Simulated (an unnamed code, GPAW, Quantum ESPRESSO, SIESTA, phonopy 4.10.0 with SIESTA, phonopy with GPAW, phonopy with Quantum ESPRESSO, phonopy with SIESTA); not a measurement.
# NaCl (Fm-3m): zone-centre modes from displaced atoms, part 2 of 2

Is this structure of NaCl (Fm-3m) stable at the zone centre, and do the programs agree?

Quantum ESPRESSO 7.5; DFT LDA, plane waves, GBRV ultrasoft pseudopotentials (first level; the others are named where they enter).

So far, highest optical zone-centre mode (no LO-TO term) (cm⁻¹): step 5 (force constants by phonopy, Quantum ESPRESSO LDA (own cell)) 189; step 8 (force constants by phonopy, GPAW LDA (own cell)) 188.

The database entry behind the starting cell differs from later determinations by our own check (an axis about 0.4 % short against later determinations), so it need not match the best structure at ambient conditions.

## 11. Displaced cells, SIESTA LDA DZP (own cell)

forces.py reads:

```python
import os
import numpy as np
from ase.io import read, write
from ase.units import Rydberg
from ase.calculators.siesta import Siesta
from ase.calculators.siesta.parameters import Species
from glob import glob

def calculator(label):
    return Siesta(label='siesta', directory=label, command='mpirun -n 4 siesta < PREFIX.fdf > PREFIX.out', xc='PW92', basis_set='DZP',
                  energy_shift=0.005 * Rydberg, mesh_cutoff=800 * Rydberg, spin='non-polarized', pseudo_path=os.path.abspath('pseudo'), symlink_pseudos=True,
                  species=[Species(symbol=e, basis_set='DZP', pseudopotential=e + '.psml') for e in ['Na', 'Cl']],
                  fdf_arguments={'kgrid.MonkhorstPack': ['8 0 0 0.0', '0 8 0 0.0', '0 0 8 0.0'], 'SCF.DM.Tolerance': 1e-6, 'MaxSCFIterations': 200, 'SCF.MustConverge': True,
                                 'ElectronicTemperature': '0.01 eV', 'SCF.Mixer.Weight': 0.2, 'SCF.Mixer.History': 8, 'Diag.ParallelOverK': True,
                                 'Grid.CellSampling': ['0.5 0.5 0.0', '0.5 0.0 0.5', '0.0 0.5 0.5']})

forces = []
for name in sorted(glob('POSCAR-*')):
    atoms = read(name, format='vasp')
    atoms.calc = calculator(name.replace('POSCAR', 'disp'))
    forces.append(atoms.get_forces())
    print(name, 'energy', round(atoms.get_potential_energy(), 6), 'eV  largest force', round(float(abs(forces[-1]).max()), 5), 'eV/A', flush=True)
np.save('forces.npy', np.array(forces))
```

POSCAR reads:

```
Na Cl
 1.0000000000000000
     0.0000000000000000    2.7355567000000018    2.7355567000000001
     2.7355566999999996    0.0000000000000000    2.7355566999999996
     2.7355566999999996    2.7355567000000014    0.0000000000000000
 Na  Cl 
   1   1
Direct
  0.0000000000000000  0.0000000000000000 -0.0000000000000000
  0.4999999999999999  0.4999999999999999  0.5000000000000001
```

displace.py reads:

```python
import phonopy
from phonopy.interface.calculator import read_crystal_structure, write_supercells_with_displacements

cell, info = read_crystal_structure('POSCAR', interface_mode='vasp')
ph = phonopy.Phonopy(cell, supercell_matrix=[1, 1, 1], primitive_matrix='P')
ph.generate_displacements(distance=0.02)
write_supercells_with_displacements('vasp', ph.supercell, ph.supercells_with_displacements)
ph.save('phonopy_disp.yaml')
print(len(ph.supercells_with_displacements), 'displaced supercells of', len(ph.supercell), 'atoms')
```

The run is started by

```
$ python displace.py
$ python forces.py
```

Worked out from the results:

```
net force left over, by displaced cell : 5.00e-5, 2.00e-5 eV/Å
```

The largest force component is 0.028 eV/Å.

## 12. From forces to phonons, SIESTA LDA DZP (own cell)

phonons.py reads:

```python
import numpy as np
import phonopy

ph = phonopy.load('phonopy_disp.yaml', produce_fc=False, is_nac=False)
f = np.load('forces.npy')
ph.forces = f - f.mean(axis=1, keepdims=True)
ph.produce_force_constants()
ph.symmetrize_force_constants()
ph.run_qpoints([[0, 0, 0]])
print('THz', np.round(ph.qpoints.frequencies[0], 3))
ph.set_irreps([0, 0, 0], degeneracy_tolerance=0.05)
ph.show_irreps()
```

The run is started by

```
$ python phonons.py
```

Worked out from the results:

```
highest optical zone-centre mode (no LO-TO term) : 197.6 cm⁻¹
lowest optical zone-centre mode                  : 197.6 cm⁻¹
```

No LO-TO term; unit eigenvectors of the mass-weighted matrix. The modes at Γ (shares of kinetic energy by element, %):

```
mode  frequency (cm⁻¹)  symmetry  Na %  Cl %
   1               0.0       T1u    39    61
   2               0.0       T1u    39    61
   3               0.0       T1u    39    61
   4             197.6       T1u    61    39
   5             197.6       T1u    61    39
   6             197.6       T1u    61    39
```

The highest optical mode goes from 189 cm⁻¹ in the first level to 198 cm⁻¹, in a cell 0.1 % smaller, which alone would push it that way.

## 13. The two compared: Quantum ESPRESSO LDA GBRV ultrasoft 45 (own cell) and SIESTA LDA DZP (own cell)

Numbers from this step:

* root-mean-square difference: 8.55 cm⁻¹
* largest difference: 8.55 cm⁻¹

Optical modes, paired by symmetry label. Frequencies side by side, by row:

```
q (reciprocal lattice)  mode  Quantum ESPRESSO LDA GBRV ultrasoft 45 (own cell) (cm⁻¹)  SIESTA LDA DZP (own cell) (cm⁻¹)
                 0 0 0     4                                                     189.1                             197.6
                 0 0 0     5                                                     189.1                             197.6
                 0 0 0     6                                                     189.1                             197.6
```

The largest difference on the solved modes is 8.6 cm⁻¹, 4.5 % of the first level's highest frequency, on a mode that goes from 189 to 198 cm⁻¹.

## 14. All levels side by side

Results are set side by side.

Optical modes at the zone centre, no LO-TO term. Levels:

```
                                            level  volume (Å³/atom)  highest (cm⁻¹)  median (cm⁻¹)  lowest optical (cm⁻¹)  imaginary modes
Quantum ESPRESSO LDA GBRV ultrasoft 45 (own cell)             20.49           189.1          189.1                  189.1                0
                          GPAW LDA 650 (own cell)             20.49           188.1          188.1                  188.1                0
                        SIESTA LDA DZP (own cell)             20.47           197.6          197.6                  197.6                0
```

The highest mode spans 188.1 to 197.6 cm⁻¹ over the rows.

## 15. Outcome

| Quantity | Value |
| --- | --- |
| space group after relaxation | Fm-3m |
| highest and lowest optical mode, Quantum ESPRESSO LDA GBRV ultrasoft 45 (own cell) | 189 and 189 cm⁻¹ |
| highest and lowest optical mode, GPAW LDA 650 (own cell) | 188 and 188 cm⁻¹ |
| highest and lowest optical mode, SIESTA LDA DZP (own cell) | 198 and 198 cm⁻¹ |
| highest optical zone-centre mode (no LO-TO term) (first level) | 189.1 cm⁻¹ |

With Quantum ESPRESSO LDA the optical modes of NaCl at the zone centre lie at 189 cm⁻¹, so it is stable at Γ. Without the LO-TO term the highest polar mode is the transverse one. Each in its own relaxed cell, GPAW LDA 650 misses Quantum ESPRESSO LDA GBRV ultrasoft 45 by 0.51 %, and SIESTA LDA DZP, the farthest, misses it by 4.5 % of its highest frequency (root mean square). GPAW LDA 650 (own cell) and SIESTA LDA DZP (own cell) stand 5.0 % apart by the same measure. Where modes are paired by rank, a crossing of modes can hide larger changes than these shares show. No row of the table has an imaginary mode at the zone centre; other wavevectors were not solved. No LO-TO term was added to the displaced-cell results, so polar modes near Γ lack their splitting. These are harmonic frequencies at zero temperature: anharmonic shifts and linewidths and thermal expansion are left out. The unnamed code's run uses PAW files made for PBE under another functional.

[Host names and launcher messages were left out of these logs when they were recorded.]

[Logs are printed without paths, hosts, clocks, repeated set-up lines and the standing remarks that a program may print on its own settings, such as how far it seeks lower states.]

[Hosts, paths, dates, database ids (printed as entryN), source tags and the programs' standing remarks are cut or masked in the printed files.]
